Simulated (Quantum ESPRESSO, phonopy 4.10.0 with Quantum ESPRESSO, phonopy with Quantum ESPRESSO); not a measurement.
## PbF2 (Fluorocronite): vibrational entropy S against temperature, fitted and tested on a withheld row

The database entry behind the starting cell differs from later determinations by our own check (0.1 to 0.3 % short, probably kX units), so it need not match the best structure at ambient conditions.

System: PbF2 (Fluorocronite), 1 Pb and 2 F in the cell, space group Fm-3m. Cell as run: a = 4.109, b = 4.109, c = 4.109 Å, angles 60.0, 60.0, 60.0°, 3 atoms.

Method: DFT LDA, scalar-relativistic, plane waves, PseudoDojo norm-conserving pseudopotentials (phonopy 4.10.0 with Quantum ESPRESSO 7.5). Settings shared by all rows: cutoff 84 Ry, 3×3×3 k-mesh, fixed occupations, 2×2×2 supercell, displacement 0.02 Å, n displaced cells 2, LO-TO term on. These are harmonic frequencies at zero temperature: anharmonic shifts and linewidths and thermal expansion are left out. Spin-orbit coupling is left out, which can matter for the heavy elements here. The q mesh stands for a supercell only 8.2 Å across, so branches between the solved wavevectors are rough.

Harmonic thermodynamic functions per atom, summed by phonopy over a mesh off the zone centre; melting is ignored.

Computed values, one withheld:

```csv
temperature (K),vibrational entropy S (J/mol-atom/K)
0,0.00
50,4.12
100,12.23
200,25.58
300,?
400,41.65
500,47.06
600,51.53
700,55.32
800,58.62
900,61.53
1000,64.14
```

Choose a law, fit it, and give the withheld vibrational entropy S (temperature = 300 K).

**Law.** At high temperature the harmonic entropy is S = 3R [ln(T/θ₀) + 1] + b/T², with kθ₀ the geometric mean of ħω, so S − 3R ln T is a straight line in 1/T² (3R = 24.943 J/(mol K), T in K). Only rows from 300 K up are used. In symbols, S − 3R ln T = c0 + c1 (10⁴/T²), with vibrational entropy S in J/mol-atom/K.

**Fit.** Least squares on 7 rows: the means are 0.026951 for 10⁴/T² and -108.042 for S − 3R ln T; the sums about the means are Sxx = 0.00210642 and Sxy = 0.0145452. So c1 = Sxy/Sxx = 6.9052 and c0 = -108.042 − c1 × 0.026951 = -108.228.

```csv
temperature (K),10⁴/T²,S − 3R ln T,computed,fit,computed − fit
400,0.0625,-107.7975,41.65,41.651,-0.001
500,0.04,-107.9535,47.06,47.062,-0.002
600,0.027778,-108.0312,51.53,51.525,0.005
700,0.020408,-108.0862,55.32,55.319,0.001
800,0.015625,-108.1169,58.62,58.617,0.003
900,0.012346,-108.1449,61.53,61.532,-0.002
1000,0.01,-108.1629,64.14,64.144,-0.004
```

The intercept is 3R (1 − ln θ₀), so θ₀ = exp(1 − c0/3R) = 208 K, or 145 cm⁻¹.

**Prediction.** At temperature = 300 K, 10⁴/T² = 0.11111, the fit gives S − 3R ln T = -107.4608, so the law predicts 34.811 J/mol-atom/K. The computed value is 34.80 J/mol-atom/K, 0.011 below the prediction (under 0.1 % of it). The row lies beyond the fitted rows, so this is an extrapolation.

[Host names and launcher messages were left out of these logs when they were recorded.]

[Logs are printed without paths, hosts, clocks, repeated set-up lines and the standing remarks that a program may print on its own settings, such as how far it seeks lower states.]

[Hosts, paths, dates, database ids (printed as entryN), source tags and the programs' standing remarks are cut or masked in the printed files.]
